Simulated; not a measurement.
## The substitutional impurity Ru_Al in AlN (F-43m) at charge +2

How does the lattice of AlN (F-43m) respond to Ru_Al at charge +2, and which states lie at the filling edge? The model is a cell of 54 host atoms with 1 Al taken out and 1 Ru put in.

Program: an electronic-structure code. Level of theory: plane-wave PAW DFT, r2SCAN; relaxation and single points of a defect supercell at fixed charge in a uniform background. Results are calculated unless marked as measured.

## (1) Set-up

The cell holds 54 atoms: 26 Al, 27 N and 1 Ru. Cell: a = 9.269 Å, b = 9.269 Å, c = 9.269 Å, α = 60.0°, β = 60.0°, γ = 60.0°. It derives from AlN (space group F-43m). Nearest the centre at fractional (0.333, 0.667, 0.667): Ru35 at 0.00 Å, N34 at 1.89 Å, N30 at 1.89 Å, N18 at 1.89 Å, N36 at 1.89 Å, Al23 at 3.09 Å, Al31 at 3.09 Å, Al5 at 3.09 Å. The cell carries charge +2.

As a file:

```xyz
54
Lattice="0.0000 6.5542 6.5542 6.5542 0.0000 6.5542 6.5542 6.5542 0.0000" Properties=species:S:1:pos:R:3 pbc="T T T"
Al    0.0000    0.0000    0.0000
N     1.0924    1.0924    1.0924
Al    2.1847    2.1847    0.0000
N     3.2771    3.2771    1.0924
Al    4.3695    4.3695    0.0000
N     5.4618    5.4618    1.0924
Al    2.1847    0.0000    2.1847
N     3.2771    1.0924    3.2771
Al    4.3695    2.1847    2.1847
N     5.4618    3.2771    3.2771
Al    6.5542    4.3695    2.1847
N     7.6466    5.4618    3.2771
Al    4.3695    0.0000    4.3695
N     5.4618    1.0924    5.4618
Al    6.5542    2.1847    4.3695
N     7.6466    3.2771    5.4618
Al    8.7389    4.3695    4.3695
N     9.8313    5.4618    5.4618
Al    0.0000    2.1847    2.1847
N     1.0924    3.2771    3.2771
Al    2.1847    4.3695    2.1847
N     3.2771    5.4618    3.2771
Al    4.3695    6.5542    2.1847
N     5.4618    7.6466    3.2771
Al    2.1847    2.1847    4.3695
N     3.2771    3.2771    5.4618
Al    4.3695    4.3695    4.3695
N     5.4618    5.4618    5.4618
Al    6.5542    6.5542    4.3695
N     7.6466    7.6466    5.4618
Al    4.3695    2.1847    6.5542
N     5.4618    3.2771    7.6466
Al    6.5542    4.3695    6.5542
N     7.6466    5.4618    7.6466
Ru    8.7389    6.5542    6.5542
N     9.8313    7.6466    7.6466
Al    0.0000    4.3695    4.3695
N     1.0924    5.4618    5.4618
Al    2.1847    6.5542    4.3695
N     3.2771    7.6466    5.4618
Al    4.3695    8.7389    4.3695
N     5.4618    9.8313    5.4618
Al    2.1847    4.3695    6.5542
N     3.2771    5.4618    7.6466
Al    4.3695    6.5542    6.5542
N     5.4618    7.6466    7.6466
Al    6.5542    8.7389    6.5542
N     7.6466    9.8313    7.6466
Al    4.3695    4.3695    8.7389
N     5.4618    5.4618    9.8313
Al    6.5542    6.5542    8.7389
N     7.6466    7.6466    9.8313
Al    8.7389    8.7389    8.7389
N     9.8313    9.8313    9.8313
```

Known beforehand: the electronic dielectric constant, 4.64, and the static one, 8.51, computed on the host (DFPT, PBEsol, on the r2SCAN cell), and a cell off the functional's own equilibrium shifts the ionic part.

The cell's shortest repeat is 9.3 Å.

The total moment is held at 3 μB.

## (2) Relaxing the atoms, r2SCAN

Each atom starts 0.05 Å or so off its site in a random direction: a symmetric start keeps its symmetry, and would miss off-centre moves and Jahn–Teller distortions. Forces are taken at one point at (¼, ¼, ¼). The cell holds 2 electrons fewer than the neutral one, with a uniform background that keeps it neutral on the whole. The moment is locked at 3 μB to get this spin state; other moments, where tried, are runs of their own.

File qp2_M3.relax/input.yaml:

```yaml
crystal:
  lattice:
    - [0.0, 6.55418986, 6.55418986]
    - [6.55418986, 0.0, 6.55418986]
    - [6.55418986, 6.55418986, 0.0]
  atoms:
    - { symbol: Al, position: [0.0, 0.0, 0.0] }
    - { symbol: "N", position: [0.08333333, 0.08333333, 0.08333333] }
    - { symbol: Al, position: [0.0, 0.0, 0.33333333] }
    - { symbol: "N", position: [0.08333333, 0.08333333, 0.41666667] }
    - { symbol: Al, position: [0.0, 0.0, 0.66666667] }
    - { symbol: "N", position: [0.08333333, 0.08333333, 0.75] }
    - { symbol: Al, position: [0.0, 0.33333333, 0.0] }
    - { symbol: "N", position: [0.08333333, 0.41666667, 0.08333333] }
    - { symbol: Al, position: [0.0, 0.33333333, 0.33333333] }
    - { symbol: "N", position: [0.08333333, 0.41666667, 0.41666667] }
    - { symbol: Al, position: [0.0, 0.33333333, 0.66666667] }
    - { symbol: "N", position: [0.08333333, 0.41666667, 0.75] }
    - { symbol: Al, position: [0.0, 0.66666667, 0.0] }
    - { symbol: "N", position: [0.08333333, 0.75, 0.08333333] }
    - { symbol: Al, position: [0.0, 0.66666667, 0.33333333] }
    - { symbol: "N", position: [0.08333333, 0.75, 0.41666667] }
    - { symbol: Al, position: [0.0, 0.66666667, 0.66666667] }
    - { symbol: "N", position: [0.08333333, 0.75, 0.75] }
    - { symbol: Al, position: [0.33333333, 0.0, 0.0] }
    - { symbol: "N", position: [0.41666667, 0.08333333, 0.08333333] }
    - { symbol: Al, position: [0.33333333, 0.0, 0.33333333] }
    - { symbol: "N", position: [0.41666667, 0.08333333, 0.41666667] }
    - { symbol: Al, position: [0.33333333, 0.0, 0.66666667] }
    - { symbol: "N", position: [0.41666667, 0.08333333, 0.75] }
    - { symbol: Al, position: [0.33333333, 0.33333333, 0.0] }
    - { symbol: "N", position: [0.41666667, 0.41666667, 0.08333333] }
    - { symbol: Al, position: [0.33333333, 0.33333333, 0.33333333] }
    - { symbol: "N", position: [0.41666667, 0.41666667, 0.41666667] }
    - { symbol: Al, position: [0.33333333, 0.33333333, 0.66666667] }
    - { symbol: "N", position: [0.41666667, 0.41666667, 0.75] }
    - { symbol: Al, position: [0.33333333, 0.66666667, 0.0] }
    - { symbol: "N", position: [0.41666667, 0.75, 0.08333333] }
    - { symbol: Al, position: [0.33333333, 0.66666667, 0.33333333] }
    - { symbol: "N", position: [0.41666667, 0.75, 0.41666667] }
    - { symbol: Ru, position: [0.33333333, 0.66666667, 0.66666667], spin: 3.0 }
    - { symbol: "N", position: [0.41666667, 0.75, 0.75] }
    - { symbol: Al, position: [0.66666667, 0.0, 0.0] }
    - { symbol: "N", position: [0.75, 0.08333333, 0.08333333] }
    - { symbol: Al, position: [0.66666667, 0.0, 0.33333333] }
    - { symbol: "N", position: [0.75, 0.08333333, 0.41666667] }
    - { symbol: Al, position: [0.66666667, 0.0, 0.66666667] }
    - { symbol: "N", position: [0.75, 0.08333333, 0.75] }
    - { symbol: Al, position: [0.66666667, 0.33333333, 0.0] }
    - { symbol: "N", position: [0.75, 0.41666667, 0.08333333] }
    - { symbol: Al, position: [0.66666667, 0.33333333, 0.33333333] }
    - { symbol: "N", position: [0.75, 0.41666667, 0.41666667] }
    - { symbol: Al, position: [0.66666667, 0.33333333, 0.66666667] }
    - { symbol: "N", position: [0.75, 0.41666667, 0.75] }
    - { symbol: Al, position: [0.66666667, 0.66666667, 0.0] }
    - { symbol: "N", position: [0.75, 0.75, 0.08333333] }
    - { symbol: Al, position: [0.66666667, 0.66666667, 0.33333333] }
    - { symbol: "N", position: [0.75, 0.75, 0.41666667] }
    - { symbol: Al, position: [0.66666667, 0.66666667, 0.66666667] }
    - { symbol: "N", position: [0.75, 0.75, 0.75] }
  host:
    repeats: [3, 3, 3]
    atoms:
      - { symbol: Al, position: [0.0, 0.0, 0.0] }
      - { symbol: "N", position: [0.25, 0.25, 0.25] }
total_charge: 2
basis:
  ecutwfc: 500
  xc_grid: 2
hamiltonian:
  xc: r2scan
  pseudopotentials: { kind: paw, paw: { folder: soft_1 } }
kpoints:
  mp_grid: { grid: [1, 1, 1], shift: [0.25, 0.25, 0.25] }
magnetization:
  spin_polarized: true
  initial_magnetization: 3
  spin_locking: { lock_magnetization: hard }
scf:
  occupations: { method: fixed }
  max_iter: 100
output:
  forces: true
  charged_corrections:
    epsilon: 4.64
    static_epsilon: 8.51
    defect_position: [0.333333, 0.666667, 0.666667]
relax:
  f_tol: 0.02
  max_steps: 80
  random_displacement: { amplitude: 0.05, seed: 7770 }
checkpoint:
  write: "../qp2_M3.relax.run"
  compress: false
  write_wavefunctions: true
  write_every: 100000
```

Launch:

```sh
$ dft run input.yaml --threads 4 --pin off --max-ram 7536MiB --backend cpu --events-out ev --progress --plain --runs-dir out
```

Numbers of over 12 decimals in the logs are rounded to 6 here.

The log of the run:

```text
[... repeated set-up lines and file paths are left out, and long positions are rounded to six places ...]
Warning: This run holds its total moment fixed (magnetization.spin_locking.lock_magnetization: hard) and mixes its density by anderson or broyden (scf.mixing.algorithm, typed or taken by auto). [...]
Engine: dft, aarch64-unknown-linux-gnu
Pseudopotentials: kind: paw
Pseudopotential: Al, paw, valence charge 3, recommended cutoff 500 eV (meta_gga), soft_1/Al.paw
Pseudopotential: N, paw, valence charge 5, recommended cutoff 500 eV (meta_gga), soft_1/N.paw
Pseudopotential: Ru, paw, valence charge 16, recommended cutoff 500 eV (meta_gga), soft_1/Ru.paw
Functional definition: r2SCAN
  parameter k0 = 0.174
  parameter k1 = 0.065
  parameter a1 = 4.9479
  exchange = r2scan_x(k0 = k0, k1 = k1, a1 = a1)
  correlation = r2scan_c
Crystal: 54 atoms, lattice volume = 563.102 Å³
Basis set: ecut = 500 eV, 14331 PW (Γ), exchange–correlation on 144×144×144 points (8 copies of the dense FFT grid, shifted against one another)
Bands: 169, of which v1, the nominal top of the filled ones, is band 114 counted from 1 (113 counted from 0)
Symmetry: 1 space group operations
k-points: 1
Non-local potential: Al, projectors of the file, l = 0: 2, l = 1: 2, l = 2: 1
Non-local potential: N, projectors of the file, l = 0: 2, l = 1: 2, l = 2: 1
Non-local potential: Ru, projectors of the file, l = 0: 3, l = 1: 2, l = 2: 2, l = 3: 1
PAW form: soft (Blöchl's): semilocal exchange-correlation on the pseudo side does not see the compensation charge
PAW frozen core: Al, regenerated for the run's functional (the file was generated under x = pbe(κ = 0.804, μ = 0.219515), c = pbe(β = 0.066725))
PAW frozen core: N, regenerated for the run's functional (the file was generated under x = pbe(κ = 0.804, μ = 0.219515), c = pbe(β = 0.066725))
PAW frozen core: Ru, regenerated for the run's functional (the file was generated under x = pbe(κ = 0.804, μ = 0.219515), c = pbe(β = 0.066725))
PAW one-centre angular grid: Al, 302 points (default); XC on 160 Gauss nodes
PAW one-centre angular grid: N, 302 points (default); XC on 160 Gauss nodes
PAW one-centre angular grid: Ru, 590 points (default); XC on 160 Gauss nodes
Initial density: superposition of atomic densities (chi_scale 0.1, normalization cell, long waves kept (reshape's long-wave potential 0.03 eV rms))
Starting moments: Σ|m| = 3 μB on 1 of 54 sites
Initial wavefunctions: pseudopotential atomic-orbital guess
Functional: x = r2scan, c = r2scan; τ floored in thin density (d = 2e-4 eV/Å³)
SCF iter   1: F=—  HF=-30461.215297 eV  |F-HF|=—  |Δ(HF+E_count)|=         —  Δρ=7.80e-2 (↑7.80e-2 ↓7.43e-2)  dr2=1.64e2  dr2_τ=4.18e0  dr2_m=8.45e-1  M=3.000 μB ∫|m|=3.151 μB  β_m=1.20  ethr=3.10e-3  ⟨swp⟩=4.5  Hψ=1077  notcnv=0  defer=103
preconditioner: auto → Resta (q_TF=auto, 2.345 Å⁻¹)  ε∞=3.4  [insulator: Δε(μ)=0.172 eV  Ē_g=15.071 eV  n_scr=112 (ndim 8)  ℏωp=23.2 eV  f_vac=0.000  ε∞_Penn≈3.4]
spin=Collinear: Resta preconditioning applied to the charge; magnetization (m = ρ↑ − ρ↓) channel mixes plain (no charge-response kernel on spin).
SCF iter   2: F=—  HF=-30428.861394 eV  |F-HF|=—  |Δ(HF+E_count)|=    3.24e1  Δρ=3.72e-2 (↑3.72e-2 ↓3.63e-2)  dr2=3.83e1  dr2_τ=4.93e-1  dr2_m=4.71e-2  M=3.000 μB ∫|m|=3.237 μB  β_m=1.20  ethr=3.10e-3  ⟨swp⟩=3.0  Hψ=593  notcnv=0  defer=107  κ⁻¹=1.0e0(r=1)
SCF iter   3: F=—  HF=-30424.242542 eV  |F-HF|=—  |Δ(HF+E_count)|=    4.62e0  Δρ=2.03e-2 (↑1.90e-2 ↓2.03e-2)  dr2=6.74e0  dr2_τ=6.40e-2  dr2_m=3.68e-2  M=3.000 μB ∫|m|=3.256 μB  β_m=1.20  ethr=3.10e-3  ⟨swp⟩=2.0  Hψ=570  notcnv=0  defer=105  κ⁻¹=6.9e-2(r=2)
SCF iter   4: F=—  HF=-30424.609690 eV  |F-HF|=—  |Δ(HF+E_count)|=   3.67e-1  Δρ=1.27e-2 (↑1.23e-2 ↓1.27e-2)  dr2=2.05e0  dr2_τ=3.52e-2  dr2_m=2.56e-2  M=3.000 μB ∫|m|=3.218 μB  β_m=1.20  ethr=2.97e-3  ⟨swp⟩=3.0  Hψ=585  notcnv=0  defer=107  κ⁻¹=2.1e-2(r=3)
SCF iter   5: F=—  HF=-30424.781206 eV  |F-HF|=—  |Δ(HF+E_count)|=   1.72e-1  Δρ=8.13e-3 (↑8.13e-3 ↓8.08e-3)  dr2=7.48e-1  dr2_τ=1.29e-2  dr2_m=1.33e-3  M=3.000 μB ∫|m|=3.207 μB  β_m=1.20  ethr=9.03e-4  ⟨swp⟩=2.0  Hψ=242  notcnv=0  defer=107  κ⁻¹=4.0e-3(r=4)
SCF iter   6: F=—  HF=-30424.853198 eV  |F-HF|=—  |Δ(HF+E_count)|=   7.20e-2  Δρ=1.79e-3 (↑1.49e-3 ↓1.79e-3)  dr2=4.17e-2  dr2_τ=1.13e-3  dr2_m=8.55e-4  M=3.000 μB ∫|m|=3.186 μB  β_m=1.20  ethr=3.29e-4  ⟨swp⟩=2.0  Hψ=298  notcnv=0  defer=107  κ⁻¹=6.0e-4(r=5)
SCF iter   7: F=—  HF=-30424.861153 eV  |F-HF|=—  |Δ(HF+E_count)|=   7.95e-3  Δρ=8.19e-4 (↑8.15e-4 ↓8.19e-4)  dr2=7.59e-3  dr2_τ=1.64e-4  dr2_m=2.59e-5  M=3.000 μB ∫|m|=3.183 μB  β_m=1.20  ethr=1.84e-5  ⟨swp⟩=2.0  Hψ=433  notcnv=0  defer=107  κ⁻¹=4.4e-5(r=6)
SCF iter   8: F=—  HF=-30424.862268 eV  |F-HF|=—  |Δ(HF+E_count)|=   1.12e-3  Δρ=4.01e-4 (↑3.93e-4 ↓4.01e-4)  dr2=1.84e-3  dr2_τ=3.15e-5  dr2_m=9.27e-6  M=3.000 μB ∫|m|=3.184 μB  β_m=1.20  ethr=3.34e-6  ⟨swp⟩=2.0  Hψ=518  notcnv=0  defer=107  κ⁻¹=1.2e-5(r=7)
SCF iter   9: F=—  HF=-30424.862814 eV  |F-HF|=—  |Δ(HF+E_count)|=   5.46e-4  Δρ=1.85e-4 (↑1.71e-4 ↓1.85e-4)  dr2=4.69e-4  dr2_τ=6.66e-6  dr2_m=3.99e-6  M=3.000 μB ∫|m|=3.183 μB  β_m=1.20  ethr=8.12e-7  ⟨swp⟩=2.5  Hψ=394  notcnv=0  defer=107  κ⁻¹=2.7e-6(r=8)
[...]
relax step   7: F+E_penalty+E_count = -30426.99588694 eV  Δ(F+E_penalty+E_count) = -9.946e-4 eV  max|allowed force component| = 1.556e-2 eV/Å  Δτ_max = 0.0042 Å  (11 SCF iters, accepted)
NSCF: frozen V_eff on 1 k-points
the band table was solved once a step of the walk had ended and its energy, with any forces and stress, was formed, with the checks that follow a solve (1831 applications of the Hamiltonian). They found nothing against the state; [...]
iter 1 solved again at ethr=1.13e-11 eV; its pass at ethr=3.10e-3 eV (dr2=2.57e-8 eV) is discarded
SCF iter   1: F=—  HF=-30426.995887 eV  |F-HF|=—  |Δ(HF+E_count)|=         —  Δρ=1.56e-6 (↑1.48e-6 ↓1.56e-6)  dr2=2.56e-8  dr2_τ=7.73e-10  dr2_m=8.08e-10  M=3.000 μB ∫|m|=3.201 μB  β_m=1.20  ethr=1.13e-11  ⟨swp⟩=1.0  Hψ=944  notcnv=0
SCF iter   2: F=-30426.995887 eV  HF=-30426.995887 eV  |F-HF|=8.68e-9  |Δ(HF+E_count)|=   1.00e-8  Δρ=1.08e-6 (↑1.06e-6 ↓1.08e-6)  dr2=1.38e-8  dr2_τ=2.62e-10  dr2_m=8.11e-11  M=3.000 μB ∫|m|=3.201 μB  ethr=1.13e-11  ⟨swp⟩=3.0  Hψ=691  notcnv=0
SCF 8 converged in 2 iterations: F = -30426.995887 eV  dr2 = 1.38e-8
NSCF: frozen V_eff on 1 k-points
the band table was solved once a step of the walk had ended and its energy, with any forces and stress, was formed, with the checks that follow a solve (1315 applications of the Hamiltonian). They found nothing against the state; [...]
SCF converged after 2 iterations
Stability not checked: this state was not tested for a lower state beside it, because the mixer in use, unlike msr1, does not test its closes by its own steps (another_mixer; see scf.mixing.algorithm and scf.lower_state_search)
Magnetization: 3.0000 μB (115.0000 up, 112.0000 down)
Absolute magnetization: 3.2058 μB (∫|ρ↑−ρ↓|, with the PAW one-centre terms)
Spin contamination: 0.0198 ħ² per cell (⟨S²⟩ above its minimum at these occupations)
Per-site moments (μB) at R_I (Å): [(4.843140044129947e-5, 0.777640), (-0.00015078, 0.775362), (9.852896002230013e-5, 0.776702), [... 51 left out ...]
Free energy (F): -30426.995887 eV
Harris-Foulkes:  -30426.995887 eV  (|F-HF|=8.68e-9)
Internal energy: -30426.995887 eV  (E = F + TS)
E sigma→0 (E₀):  -30426.995887 eV
Fermi energy:    8.644812 (↑ 8.650528, ↓ 7.093602) eV
--- Per-component energies (eV) ---
  E_band       = 28.626516
  E_kinetic    = 4664.961750
  E_local      = -8566.752227  (includes V_loc(G=0)·N_el)
  E_nonlocal   = 1577.555746
  E_hartree    = 3238.849731
  E_xc         = -2704.491781
  E_vxc        = -3356.451671  (∫ρ·V_xc dr)
  E_paw        = -19376.855720  (= ΣΔE_a)
  E_vpaw       = -952.118379  (= ΣTr[D̂ρ^β])
  E_aug_tail   = 0.000338  (compensation charges beyond the density's cutoff)
  E_vtau       = 183.732270  (kinetic-family band-sum trace: ∫τ·v_τ [+ j·A + Jᵃ·Aᵃ] dr)
  E_ewald      = -9257.591712
  E_core_change = -2.672012  (= ΣΔE_core)
  E_smearing   = -0.000000  (= −TS)
  E_closure    = 0.000000  (closes the sum)
  E_deformation_potential = 34.994602  (in the stress; not in F)
  Σ components = -30426.995887   (vs F -30426.995887, Δ=0.00e0)
--- Forces (eV/Å), atoms counted from 1 ---
  atom   1  Al    -0.00554922     0.00173772     0.00090973
  atom   2  N      0.00144051     0.00126590     0.00225531
  [... 2 atoms left out ...]
  atom   5  Al    -0.00103071     0.00082621     0.00146797
  [... 7 atoms left out ...]
  atom  13  Al     0.00062209    -0.00071816     0.00225543
  [... 4 atoms left out ...]
  atom  18  N      0.00926280    -0.00506554    -0.00162316
  [... 4 atoms left out ...]
  atom  23  Al    -0.00373110     0.00420175    -0.00601446
  [... 6 atoms left out ...]
  atom  30  N      0.01444059     0.00822258     0.01326260
  atom  31  Al    -0.00337895    -0.00845075     0.00785976
  [... 2 atoms left out ...]
  atom  34  N     -0.00521868    -0.00975527     0.01156642
  atom  35  Ru     0.00144752     0.00653839    -0.00869208
  atom  36  N     -0.00992037     0.00242736    -0.01579581
  [... 16 atoms left out ...]
  atom  53  Al     0.00931668    -0.00495074    -0.00528201
  [... 1 atom left out ...]
  max |Σ_I F_I| component: 1.31e-2 eV/Å
--- Charged-cell corrections in eV (Makov–Payne, q = +2.000 e, ε = 8.510) ---
  F (periodic)     = -30426.995887  (uncorrected; the corrections below are reported, never added to it)
  E_corr1          = +1.183667  (monopole, q²α_M/2εL)
  F Makov-Payne    = -30425.812220  (F + E_corr1; no measured alignment; for a localised charge, not one spread in a band: unchecked)
  no potential alignment in this run, which stands beside a crystal: run the host's input off dft write-host-input, and read the two finished runs by dft place-levels (neither reads a slab, a wire or a sheet, whose cell leaves a vacuum)
--- Band table (eV) ---
  k-point 0 ↑: bands = ["-69.2592", "-38.6053", "-38.6028", "-38.4129", [... 161 left out ...] "18.3425", "18.3964", "18.3965", "18.7148"]
  k-point 0 ↓: bands = ["-67.4334", "-36.8678", "-36.8507", "-36.1033", [... 161 left out ...] "18.4396", "18.4476", "18.4478", "18.8040"]
--- Relaxed structure (7 steps of the walk, 5 accepted, 0 SCFs on fresh bases) ---
  F+E_penalty+E_count = -30426.99588694 eV   max|allowed force component| = 1.556e-2 eV/Å
  atoms:
    - { symbol: Al, position: [-0.000164, 0.000533, 0.000449] }
    - { symbol: N, position: [0.084266, 0.083150, 0.083158] }
    [... 2 atoms left out ...]
    - { symbol: Al, position: [-0.002095, 0.009406, 0.663205] }
    [... 7 atoms left out ...]
    - { symbol: Al, position: [-0.002095, 0.663108, 0.009522] }
    [... 4 atoms left out ...]
    - { symbol: N, position: [0.079386, 0.750397, 0.750618] }
    [... 4 atoms left out ...]
    - { symbol: Al, position: [0.332536, 0.005448, 0.664917] }
    [... 6 atoms left out ...]
    - { symbol: N, position: [0.417969, 0.411459, 0.750434] }
    - { symbol: Al, position: [0.332600, 0.665134, 0.005152] }
    [... 2 atoms left out ...]
    - { symbol: N, position: [0.418211, 0.750445, 0.411834] }
    - { symbol: Ru, position: [0.330567, 0.662913, 0.662919] }
    - { symbol: N, position: [0.419821, 0.752698, 0.752077] }
    [... 16 atoms left out ...]
    - { symbol: Al, position: [0.672817, 0.665128, 0.664937] }
    [... 1 atom left out ...]
```

Wall time 2.6 min (4 threads of Arm Neoverse V1, shared host); peak memory 1.9 GiB; 10 min of CPU time.

The steps of the relaxation:

```csv
step,energy less that of the first step (eV),largest force component (eV/Å)
1,0.0000,2.2573
2,-1.6097,1.0482
3,-0.9926,3.3415
4,-2.1232,0.1753
5,-2.1319,0.0998
6,-2.0583,0.7336
7,-2.1329,0.0156
```

Relaxation steps 3, 6 were tried and not accepted.

The atoms that moved most (Å, from the sites as typed, ahead of the random displacement, the mean shift of all atoms taken out):

```csv
atom,dx,dy,dz,length
Al29,-0.043,-0.048,-0.044,0.078
Al33,-0.043,-0.043,-0.047,0.077
Al17,-0.047,-0.042,-0.043,0.077
Ru35,-0.045,-0.044,-0.044,0.077
Al51,-0.038,0.048,0.044,0.075
Al13,0.044,0.047,-0.039,0.075
Al21,0.047,-0.037,0.044,0.074
Al5,0.044,-0.038,0.046,0.074
```

The largest force component ends at 0.0156 eV/Å, within the tolerance of 0.02 eV/Å. The energy fell by 2.13 eV, counted from the randomly displaced start.

Neighbours of Ru35 at the end:

```csv
atom,distance (Å)
N34,1.901
N18,1.902
N30,1.904
N36,2.030
Al33,3.088
Al17,3.088
Al29,3.088
Al47,3.148
Al25,3.149
Al21,3.149
Al5,3.150
Al51,3.150
Al13,3.150
Al31,3.192
Al53,3.192
Al23,3.193
```

(Part 1 of 2 ends here.)

[Logs are printed without paths, hosts, clocks, repeated set-up lines and the standing remarks that a program may print on its own settings, such as how far it seeks lower states.]

[Hosts, paths, dates, database ids (printed as entryN), source tags and the programs' standing remarks are cut or masked in the printed files.]

[A defect's name tells the site on which it was built; relaxed atoms can leave that site.]

[For some hosts the program warned that the k-mesh of the response run may be too coarse for force constants and the static dielectric constant; such warnings are not shown here.]
